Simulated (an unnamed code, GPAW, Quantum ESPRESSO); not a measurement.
# SrBi2O6: valence-band photoemission, part 9 of 9

Aim: the valence spectrum of SrBi2O6 from He I to hard X-rays, and which orbitals make each feature.

unnamed code, Quantum ESPRESSO 7.5 and GPAW 26.7.0; DFT, PBE, plane-wave PAW, default files, scalar-relativistic (the session's first sound run).

So far. Step 5 (The same cell in Quantum ESPRESSO): At this level the gap is 1.44 eV on the k-mesh of the self-consistent run, which can miss the band edges. Step 8 (Quantum ESPRESSO: bands): On this path the gap is indirect, 1.50 eV, with the valence top between L and M and the conduction bottom at Γ. The least direct gap is 1.68 eV.

## (10) GPAW with atomic orbitals

This step: DFT, PBE, PAW datasets of GPAW, numerical atomic orbitals (LCAO), scalar-relativistic (GPAW 26.7.0).

An atomic-orbital basis pays off in large cells; this run shows what it costs in accuracy.

Contents of run.py:

```python
import json
import numpy as np
from ase import Atoms
from ase.parallel import paropen
from gpaw import GPAW, PW, FermiDirac, Mixer, MixerDif, setup_paths

atoms = Atoms(['Bi', 'Bi', 'Sr', 'O', 'O', 'O', 'O', 'O', 'O'],
              cell=[[5.5406, 0.0, 0.0], [-2.7703, 4.7983, 0.0], [0.0, 0.0, 5.34]],
              scaled_positions=[[0.666667, 0.333333, 0.5], [0.333333, 0.666667, 0.5], [0.0, 0.0, 0.0], [0.6278, 0.6278, 0.7236], [0.3722, 0.0, 0.7236], [0.0, 0.3722, 0.7236], [0.3722, 0.3722, 0.2764], [0.0, 0.6278, 0.2764], [0.6278, 0.0, 0.2764]],
              pbc=(True, True, True))
params = dict(mode='lcao',
              xc='PBE',
              kpts={'size': (6, 6, 4), 'gamma': True},
              occupations=FermiDirac(0.02),
              nbands=-22,
              maxiter=200,
              txt='gs.txt',
              basis='dzp',
              h=0.2)
atoms.calc = calc = GPAW(**params)
atoms.get_potential_energy()
ef = calc.get_fermi_level()
nk, ns = len(calc.get_ibz_k_points()), calc.get_number_of_spins()
out = dict(free=atoms.get_potential_energy(force_consistent=True), ef=ef, nel=calc.get_number_of_electrons(), cell=atoms.cell[:], frac=atoms.get_scaled_positions(wrap=False),
           eig=[[calc.get_eigenvalues(k, s) for k in range(nk)] for s in range(ns)], forces=atoms.get_forces(apply_constraint=False))
dense = calc.fixed_density(kpts={'size': (6, 6, 6), 'gamma': True}, txt='dos.txt')
out['eig_dense'] = [[dense.get_eigenvalues(k, s) for k in range(len(dense.get_ibz_k_points()))] for s in range(ns)]
dos = dense.dos(shift_fermi_level=False)
e = ef + np.arange(-30, 12, 0.05)
out['e'], out['dos'] = e - ef, dos.raw_dos(e, width=0.1)
kpts = [[0.0, 0.0, 0.0], [0.05, 0.0, 0.0], [0.1, 0.0, 0.0], [0.15, 0.0, 0.0], ..., [0.333333, 0.333333, 0.0]]  # list cut here
bands = calc.fixed_density(kpts=kpts, symmetry='off', txt='bands.txt')
out['band_e'] = [[bands.get_eigenvalues(k, s) for k in range(len(kpts))] for s in range(ns)]
with paropen('out.json', 'w') as f:
    json.dump(out, f, default=lambda a: a.tolist())
```

Run with:

```sh
$ OMP_NUM_THREADS=1 mpirun -n 4 gpaw python run.py > run.log
```

Numbers of over 12 decimals in the logs are rounded to 6 here.

Log:

```text
__  _  _
 | _ |_)|_||  |
 |__||  | ||/\| - 26.7.0

units:  Angstrom and eV
cores:  4
OpenMP: True

Versions:

Paths:

Git-hashes:

OMP_NUM_THREADS: 1

Environment variables:
  GPAW_CPUPY:          False
  GPAW_DEBUG:          False
  GPAW_MPI_BACKEND:    cgpaw
  GPAW_MPI_OPTIONS:    None
  GPAW_NO_C_EXTENSION: False
  GPAW_NO_GPU_MPI:     False
  GPAW_TRACE:          False
  GPAW_USE_GPUS:       False

Input parameters:
  mode=LCAO(),
  basis={'default': 'dzp'},
  h=0.2,
  kpts=MonkhorstPack(size=(6, 6, 4), gamma=True),
  maxiter=200,
  nbands=-22,
  occupations=Occupations(name='fermi-dirac', width=0.02, fixmagmom=False),
  xc=XC(name='PBE')

          O      O
             Bi  O
                   Bi
         O     O
                    O

           Sr

Atoms  # Å, Bohr magnetons
|   | symbol |         x |        y |        z |    initial magnetic moments |
|---|--------|-----------|----------|----------|-----------------------------|
| 0 |     Bi |  2.770303 | 1.599432 | 2.670000 | ( 0.0000,  0.0000,  0.0000) |
| 1 |     Bi | -0.000003 | 3.198868 | 2.670000 | ( 0.0000,  0.0000,  0.0000) |
| 2 |     Sr |  0.000000 | 0.000000 | 0.000000 | ( 0.0000,  0.0000,  0.0000) |
| 3 |      O |  1.739194 | 3.012373 | 3.864024 | ( 0.0000,  0.0000,  0.0000) |
| 4 |      O |  2.062211 | 0.000000 | 3.864024 | ( 0.0000,  0.0000,  0.0000) |
| 5 |      O | -1.031106 | 1.785927 | 3.864024 | ( 0.0000,  0.0000,  0.0000) |
| 6 |      O |  1.031106 | 1.785927 | 1.475976 | ( 0.0000,  0.0000,  0.0000) |
| 7 |      O | -1.739194 | 3.012373 | 1.475976 | ( 0.0000,  0.0000,  0.0000) |
| 8 |      O |  3.478389 | 0.000000 | 1.475976 | ( 0.0000,  0.0000,  0.0000) |

Unit cell  # Å
| periodic |         x |        y |        z |  lengths |     angles |
|----------|-----------|----------|----------|----------|------------|
|      yes |  5.540600 | 0.000000 | 0.000000 | 5.540600 |  90.000000 |
|      yes | -2.770300 | 4.798300 | 0.000000 | 5.540600 |  90.000000 |
|      yes |  0.000000 | 0.000000 | 5.340000 | 5.340000 | 120.000002 |

Number of symmetries: 2
Symmetry operations  # r_c * U_cc + t_c -> r_c
|   | kind |            matrix            |
|---|------|------------------------------|
| 0 |  E   |  1, 0, 0,  0, 1, 0,  0, 0, 1 |
| 1 |  i   | -1, 0, 0,  0,-1, 0,  0, 0,-1 |

BZ-sampling:
  Number of BZ points: 144
  Number of IBZ points: 76

  Monkhorst-Pack size: [6, 6, 4]
  Monkhorst-Pack shift: [0.083333, 0.083333, 0.125]

K-points  # in reciprocal-cell coordinates
|     |                                coordinates |     weight |
|-----|--------------------------------------------|------------|
|   0 | (  0.00000000,   0.00000000,   0.00000000) | 0.00694444 |
|   1 | (  0.00000000,   0.00000000,   0.25000000) | 0.01388889 |
|   2 | (  0.00000000,   0.00000000,   0.50000000) | 0.00694444 |
|   3 | (  0.00000000,   0.16666667,  -0.25000000) | 0.01388889 |
|   4 | (  0.00000000,   0.16666667,   0.00000000) | 0.01388889 |
|   5 | (  0.00000000,   0.16666667,   0.25000000) | 0.01388889 |
|   6 | (  0.00000000,   0.16666667,   0.50000000) | 0.01388889 |
|   7 | (  0.00000000,   0.33333333,  -0.25000000) | 0.01388889 |
|   8 | (  0.00000000,   0.33333333,   0.00000000) | 0.01388889 |
|   9 | (  0.00000000,   0.33333333,   0.25000000) | 0.01388889 |
| ... |                                            |            |
|  75 | (  0.50000000,   0.50000000,   0.50000000) | 0.00694444 |

basis functions: 153
Spin-components: 1 (collinear spins)
Bands:           60
Projectors:      47
Spin-degeneracy: 2
Datatype:        <class 'complex'>

  Storage: CPU
  Wave functions: 11_162_880 bytes (2_790_720 per core)

Parallelization:
  kpt:    4
  domain: 1
  band:   1

Density:
  Valence electrons: 76.0
  Components: 1
  Grid points: [24 24 28]
  Charge: 0.0  # |e|

Potential:
  Grid points: [24 24 28]

species:
  Bi:
    name:    Bismuth
    Z:       83.0
    valence: 15
    core:    68
    charge:  0.0  # [|e|]
    file:    Bi.PBE.gz
    compensation charges:
      type: gauss
      rc: 0.38  # [Å]
      lmax: 2
    cutoffs:
      filter: 2.23  # [Å]
      core: 2.33  # [Å]
    projectors
    | kind |    occ | energy [eV] | rcut [Å] |
    |------|--------|-------------|----------|
    |   6s |  2.000 |     -14.385 |    1.286 |
    |   6p |  3.000 |      -4.580 |    1.275 |
    |   5d | 10.000 |     -27.119 |    1.349 |
    |    s |        |      12.827 |    1.286 |
    |    p |        |      22.631 |    1.275 |
    |    d |        |       0.093 |    1.349 |

    LCAO basis set for Bi:
      Name: dzp
      File: Bi.dzp.basis.gz
      Number of radial functions: 7
      Number of spherical harmonics: 23
        l=0, rc=6.4219 Bohr: 6s-sz confined orbital
        l=1, rc=8.9531 Bohr: 6p-sz confined orbital
        l=2, rc=4.2344 Bohr: 5d-sz confined orbital
        l=0, rc=3.6406 Bohr: 6s-dz split-valence wave
        l=1, rc=5.3281 Bohr: 6p-dz split-valence wave
        l=2, rc=2.7812 Bohr: 5d-dz split-valence wave
        l=2, rc=8.9531 Bohr: d-type Gaussian polarization
      Number of RI-basis functions 0

  Sr:
    name:    Strontium
    Z:       38.0
    valence: 10
    core:    28
    charge:  0.0  # [|e|]
    file:    Sr.PBE.gz
    compensation charges:
      type: gauss
      rc: 0.40  # [Å]
      lmax: 2
    cutoffs:
      filter: 2.39  # [Å]
      core: 1.85  # [Å]
    projectors
    | kind |    occ | energy [eV] | rcut [Å] |
    |------|--------|-------------|----------|
    |   4s |  2.000 |     -40.883 |    1.291 |
    |   5s |  2.000 |      -3.525 |    1.291 |
    |   4p |  6.000 |     -22.826 |    1.291 |
    |    p |        |       4.386 |    1.291 |
    |    d |        |       0.000 |    1.254 |

    LCAO basis set for Sr:
      Name: dzp
      File: Sr.dzp.basis.gz
      Number of radial functions: 11
      Number of spherical harmonics: 29
        l=0, rc=4.2969 Bohr: 4s-sz confined orbital
        l=0, rc=11.4688 Bohr: 5s-sz confined orbital
        l=1, rc=5.0781 Bohr: 4p-sz confined orbital
        l=1, rc=14.8281 Bohr: 5p-sz confined orbital
        l=2, rc=11.1875 Bohr: 4d-sz confined orbital
        l=0, rc=2.4375 Bohr: 4s-dz split-valence wave
        l=0, rc=7.1094 Bohr: 5s-dz split-valence wave
        l=1, rc=2.9844 Bohr: 4p-dz split-valence wave
        l=1, rc=9.3594 Bohr: 5p-dz split-valence wave
        l=2, rc=6.6250 Bohr: 4d-dz split-valence wave
        l=1, rc=11.4688 Bohr: p-type Gaussian polarization
      Number of RI-basis functions 0

  O:
    name:    Oxygen
    Z:       8.0
    valence: 6
    core:    2
    charge:  0.0  # [|e|]
    file:    O.PBE.gz
[...]
Bands:           60
Projectors:      47
Spin-degeneracy: 2
Datatype:        <class 'complex'>

  Storage: CPU
  Wave functions: 11_162_880 bytes (2_790_720 per core)

Parallelization:
  kpt:    4
  domain: 1
  band:   1

Density:
  Valence electrons: 76.0
  Components: 1
  Grid points: [24 24 28]
  Charge: 0.0  # |e|

Potential:
  Grid points: [24 24 28]

species:
  Bi:
    name:    Bismuth
    Z:       83.0
    valence: 15
    core:    68
    charge:  0.0  # [|e|]
    file:    Bi.PBE.gz
    compensation charges:
      type: gauss
      rc: 0.38  # [Å]
      lmax: 2
    cutoffs:
      filter: 2.23  # [Å]
      core: 2.33  # [Å]
    projectors
    | kind |    occ | energy [eV] | rcut [Å] |
    |------|--------|-------------|----------|
    |   6s |  2.000 |     -14.385 |    1.286 |
    |   6p |  3.000 |      -4.580 |    1.275 |
    |   5d | 10.000 |     -27.119 |    1.349 |
    |    s |        |      12.827 |    1.286 |
    |    p |        |      22.631 |    1.275 |
    |    d |        |       0.093 |    1.349 |

    LCAO basis set for Bi:
      Name: dzp
      File: Bi.dzp.basis.gz
      Number of radial functions: 7
      Number of spherical harmonics: 23
        l=0, rc=6.4219 Bohr: 6s-sz confined orbital
        l=1, rc=8.9531 Bohr: 6p-sz confined orbital
        l=2, rc=4.2344 Bohr: 5d-sz confined orbital
        l=0, rc=3.6406 Bohr: 6s-dz split-valence wave
        l=1, rc=5.3281 Bohr: 6p-dz split-valence wave
        l=2, rc=2.7812 Bohr: 5d-dz split-valence wave
        l=2, rc=8.9531 Bohr: d-type Gaussian polarization
      Number of RI-basis functions 0

  Sr:
    name:    Strontium
    Z:       38.0
    valence: 10
    core:    28
    charge:  0.0  # [|e|]
    file:    Sr.PBE.gz
    compensation charges:
      type: gauss
      rc: 0.40  # [Å]
      lmax: 2
    cutoffs:
      filter: 2.39  # [Å]
      core: 1.85  # [Å]
    projectors
    | kind |    occ | energy [eV] | rcut [Å] |
    |------|--------|-------------|----------|
    |   4s |  2.000 |     -40.883 |    1.291 |
    |   5s |  2.000 |      -3.525 |    1.291 |
    |   4p |  6.000 |     -22.826 |    1.291 |
    |    p |        |       4.386 |    1.291 |
    |    d |        |       0.000 |    1.254 |

    LCAO basis set for Sr:
      Name: dzp
      File: Sr.dzp.basis.gz
      Number of radial functions: 11
      Number of spherical harmonics: 29
        l=0, rc=4.2969 Bohr: 4s-sz confined orbital
        l=0, rc=11.4688 Bohr: 5s-sz confined orbital
        l=1, rc=5.0781 Bohr: 4p-sz confined orbital
        l=1, rc=14.8281 Bohr: 5p-sz confined orbital
        l=2, rc=11.1875 Bohr: 4d-sz confined orbital
        l=0, rc=2.4375 Bohr: 4s-dz split-valence wave
        l=0, rc=7.1094 Bohr: 5s-dz split-valence wave
        l=1, rc=2.9844 Bohr: 4p-dz split-valence wave
        l=1, rc=9.3594 Bohr: 5p-dz split-valence wave
        l=2, rc=6.6250 Bohr: 4d-dz split-valence wave
        l=1, rc=11.4688 Bohr: p-type Gaussian polarization
      Number of RI-basis functions 0

  O:
    name:    Oxygen
    Z:       8.0
    valence: 6
    core:    2
    charge:  0.0  # [|e|]
    file:    O.PBE.gz
    compensation charges:
      type: gauss
      rc: 0.21  # [Å]
      lmax: 2
    cutoffs:
      filter: 1.17  # [Å]
      core: 0.83  # [Å]
    projectors
    | kind |    occ | energy [eV] | rcut [Å] |
    |------|--------|-------------|----------|
    |   2s |  2.000 |     -23.961 |    0.688 |
    |   2p |  4.000 |      -9.029 |    0.598 |
    |    s |        |       3.251 |    0.688 |
    |    p |        |      18.182 |    0.598 |
    |    d |        |       0.000 |    0.619 |

    LCAO basis set for O:
      Name: dzp
      File: O.dzp.basis.gz
      Number of radial functions: 5
      Number of spherical harmonics: 13
        l=0, rc=4.3438 Bohr: 2s-sz confined orbital
        l=1, rc=5.3906 Bohr: 2p-sz confined orbital
        l=0, rc=2.2969 Bohr: 2s-dz split-valence wave
        l=1, rc=2.8906 Bohr: 2p-dz split-valence wave
        l=2, rc=5.3906 Bohr: d-type Gaussian polarization
      Number of RI-basis functions 0

Reference energy: -1268438.649720  # eV

eigensolver:
  <gpaw.new.lcao.eigensolver.LCAOEigensolver object at 0x78c509dca10>
density mixing:
  MSR1-Mixer
  Pratt-step length: 0.05
  Maximum mixing coefficient: 0.75
  Old densities: 10
  SVD Regularization: 0.005
  Good broyden scale: 1.0
  Trust region scale: 1.0
  Backstep threshold: 4.0
  History deletion threshold: 6.0
  Fourier metric: weight=20.0, sigma=0.015

occupation numbers:
  Fermi-Dirac:
    width: 0.0200  # eV

FastPoissonSolver using
    Stencil: 8*3+1=25 point O(h^6) finite-difference Laplacian
    FFT axes: [np.int64(0), np.int64(1), np.int64(2)]
    FST axes: []

xc functional:
  name: PBE with 2 nearest neighbor stencil
interpolation: tri-quintic # 5. degree polynomial

convergence criteria:
- Maximum [total energy] change in last 3 cyles: 0.0005 eV / valence electron
- Maximum integral of absolute [dens]ity change: 0.0001 electrons / valence electron
- Maximum integral of absolute [eigenst]ate change: 4e-08 eV^2 / valence electron
maximum number of iterations: 200

SCF iterations
|iter     |      energy | eigst |  dens |
|---------|-------------|-------|-------|
|iter:   1|  -52.521841 |      c|       |
|iter:   2|  -50.906766 |      c| -0.97 |
|iter:   3|  -46.561349 |      c| -1.03 |
|iter:   4|  -46.544211 |      c| -1.61 |
|iter:   5|  -46.545135c|      c| -1.89 |
|iter:   6|  -46.545325c|      c| -2.91 |
|iter:   7|  -46.545336c|      c| -3.49 |
|iter:   8|  -46.545332c|      c| -4.00 |
|iter:   9|  -46.545331c|      c| -4.25c|

Converged in 9 steps
Energy contributions relative to reference atoms: (reference = -1268438.649720)

Energy contributions:
  Kinetic:         127.421885
  Coulomb:        -113.657200
  Zero:              3.128682
  External:          0.000000
  Xc:              -63.438698
  Entropy:          -0.000000
  Spinorbit:         0.000000
  ----------------------------
  Free energy:     -46.545331
  Extrapolated:    -46.545331

dipole moment: (-26.446714, -45.807049, -20.894026)  # |e|*Ang

Fermi level: 4.087
Eigenvalues  # (at kpt = [0.000, 0.000, 0.000])
| band index |      eig [eV] | occ [0-2] |
|------------|---------------|-----------|
|          0 |       -28.070 |     2.000 |
|        ... |               |           |
|         30 |         2.511 |     2.000 |
|         31 |         2.835 |     2.000 |
|         32 |         2.850 |     2.000 |
|         33 |         3.174 |     2.000 |
|         34 |         3.195 |     2.000 |
|         35 |         3.284 |     2.000 |
|         36 |         3.293 |     2.000 |
|         37 |         3.312 |     2.000 |
|         38 |         4.923 |     0.000 |
|         39 |         6.978 |     0.000 |
|         40 |        10.197 |     0.000 |
|         41 |        11.322 |     0.000 |
|         42 |        11.323 |     0.000 |
|         43 |        11.347 |     0.000 |
|         44 |        12.596 |     0.000 |
|         45 |        12.597 |     0.000 |
|        ... |               |           |
|         59 |        20.581 |     0.000 |

Gap: 1.357 eV
Transition (v -> c):
  (s=0, k=54, n=37, [0.33, 0.33, -0.25]) -> (s=0, k=0, n=38, [0.00, 0.00, 0.00])
Direct/indirect transitions are different
Direct gap: 1.611 eV
Transition at: (s=0, k=0, n=37, [0.00, 0.00, 0.00])

Forces  # eV/Ang
|        x |        y |        z |
|----------|----------|----------|
|  0.00065 | -0.00039 |  0.00000 |  # Bi   0
| -0.00065 |  0.00039 | -0.00000 |  # Bi   1
|  0.00000 |  0.00000 |  0.00000 |  # Sr   2
|  0.18730 |  0.32442 |  0.51832 |  # O    3
| -0.36575 | -0.01531 |  0.51792 |  # O    4
|  0.16962 | -0.32441 |  0.51793 |  # O    5
| -0.18730 | -0.32442 | -0.51832 |  # O    6
| -0.16962 |  0.32441 | -0.51793 |  # O    7
|  0.36575 |  0.01531 | -0.51792 |  # O    8

```

Numbers from this step:

* free energy: -46.55 eV
* Fermi energy: 4.087 eV
* gap on the path: 1.415 eV
* least direct gap on the path: 1.611 eV
* valence top on path: -0.0383 eV
* gap from the DOS mesh: 1.377 eV

The electronic bands at the labelled points (eV, zero at the valence-band maximum; v1 is the highest filled band, c1 the lowest empty one):

```csv
point,v4,v3,v2,v1,c1,c2,c3
Γ,-0.35,-0.26,-0.25,-0.23,1.38,3.43,6.65
halfway,-0.52,-0.23,-0.22,-0.04,2.13,3.30,6.96
M,-0.42,-0.38,-0.14,-0.08,2.85,3.02,6.70
halfway,-0.49,-0.31,-0.14,-0.09,2.87,3.01,6.82
K,-0.55,-0.18,-0.18,-0.13,2.95,2.95,7.04
halfway,-0.59,-0.28,-0.15,-0.04,2.27,3.27,7.05
Γ,-0.35,-0.26,-0.25,-0.23,1.38,3.43,6.65
halfway,-0.35,-0.34,-0.19,-0.17,1.89,3.52,6.25
A,-0.42,-0.41,-0.08,-0.07,2.30,3.66,5.92
halfway,-0.54,-0.41,-0.15,-0.11,2.45,3.49,6.58
L,-0.43,-0.24,-0.23,-0.17,2.66,3.20,7.25
halfway,-0.48,-0.21,-0.20,-0.16,2.74,3.13,7.08
H,-0.55,-0.20,-0.19,-0.16,2.93,2.94,6.99
halfway,-0.53,-0.38,-0.16,-0.10,2.49,3.44,6.68
A,-0.42,-0.41,-0.08,-0.07,2.30,3.66,5.92
jump to L,-0.43,-0.24,-0.23,-0.17,2.66,3.20,7.25
halfway,-0.50,-0.38,-0.17,-0.04,2.75,3.11,7.05
M,-0.42,-0.38,-0.14,-0.08,2.85,3.02,6.70
jump to H,-0.55,-0.20,-0.19,-0.16,2.93,2.94,6.99
halfway,-0.43,-0.30,-0.09,-0.08,3.01,3.01,6.82
K,-0.55,-0.18,-0.18,-0.13,2.95,2.95,7.04
```

The DOS has structure finer than the step of the table below, so its rows give means over 1 eV, whole bins alone (the curve runs from -23.7 to 7.94 eV). Peaks (eV: height): -22.3: 15.6, -21.7: 38.7, -16.7: 9.64, -15.3: 7.39, -13.6: 20.9, -3.1: 8.20, -0.6: 16.8.

Table of DOS by E, zero at the valence-band maximum; means over each step:

```csv
E (eV),DOS (states/eV/cell)
-23,0.136
-22,18.2
-21,1.64
-20,0
-19,0.0483
-18,2.00
-17,3.47
-16,3.52
-15,2.96
-14,3.41
-13,2.59
-12,0
-11,0
-10,0.250
-9,1.59
-8,1.21
-7,0.951
-6,0
-5,0.0470
-4,4.88
-3,4.79
-2,3.20
-1,11.7
0,7.42
1,0.00933
2,0.830
3,2.95
4,0.212
5,0
6,0.216
7,3.81
```

## (11) The programs side by side

Each program ran the same cell and functional with its own potentials and basis. Levels are from each run's zero of energy. The LCAO run uses a double-zeta polarised basis, which isn't converged: its levels can miss those of plane waves by tenths of an eV or more, filled ones included.

```
            quantity  unnamed   QE  GPAW  GPAW LCAO
gap on the path (eV)    1.52  1.50  1.55       1.42
```

## (12) Summary of results

| Item | Value |
| --- | --- |
| least gap on the mesh and the path | 1.45 eV |
| strongest listed peak within 13 eV of the zero, at 1486.7 eV | 0.6 eV binding, mostly O 2p |
| strongest listed peak within 13 eV of the zero, at 21.2 eV | 0.5 eV binding, mostly O 2p |
| PBE (14 s on 4 threads) | gap 1.45 eV, highest Al Kα peak within 13 eV at 0.6 eV (O 2p) |
| spin–orbit (4 min on 4 threads) | gap 1.48 eV, highest Al Kα peak within 13 eV at 0.6 eV (O 2p) |
| PBEsol (14 s on 4 threads) | gap 1.39 eV, highest Al Kα peak within 13 eV at 0.6 eV (O 2p) |
| qe | gap 1.44 eV, highest Al Kα peak within 13 eV at 0.6 eV (O 2p) |

**Reading.** SrBi2O6 is an insulator or semiconductor at the base level (gap 1.45 eV), and its valence spectrum changes with photon energy as the shells' cross sections do. At 21.2 eV the valence spectrum has its highest listed peaks within 10.8 eV at 0.2 eV (O 2p), 0.5 eV (O 2p), 2.6 eV (O 2p), 3.0 eV (O 2p) and 3.5 eV (O 2p). At 1486.7 eV the valence spectrum has its highest listed peaks within 13 eV at 0.6 eV (O 2p), 3.6 eV (mixed, Bi 6p leading) and 7.4 eV (mixed, Bi 6s leading), and the deeper Bi 5d line at 21.4 eV is higher still (without the spin–orbit splitting that a measurement shows). The shell named is the one with most of the intensity, cross sections included, not always the one with most states there. With spin-orbit coupling on, the gap on the path moves from 1.52 to 1.55 eV. With PBEsol, the gap on the path moves from 1.52 to 1.46 eV. The plane-wave programs agree on the gap on the path to 0.05 eV. At 21.2 eV the area is led by O 2p (93 %), at 9251.7 eV by Bi 5d (78 %), a shell that the model's window at 21.2 eV leaves out. These are Kohn–Sham levels; self-energy shifts and satellites are missing. Semilocal functionals underbind filled localised shells, so the Bi 5d peak should lie deeper in a measurement, and spin–orbit coupling splits d and f lines of heavy atoms. Each run has its own recipe for the spectra (widths, photon energies, in some runs the light), so peak heights and places can differ between runs for that reason too. Semilocal Kohn–Sham gaps are too small as a rule.

[Logs are printed without paths, hosts, clocks, repeated set-up lines and the standing remarks that a program may print on its own settings, such as how far it seeks lower states.]

[Hosts, paths, dates, database ids (printed as entryN), source tags and the programs' standing remarks are cut or masked in the printed files.]

[Maps of the electrostatic potential energy from the unnamed code leave out the sawtooth potential of an applied field or a dipole correction, so their vacuum need not be flat; work functions include it.]

[Peak lists hold at most the 14 tallest peaks of each spectrum; further lines can be left out.]
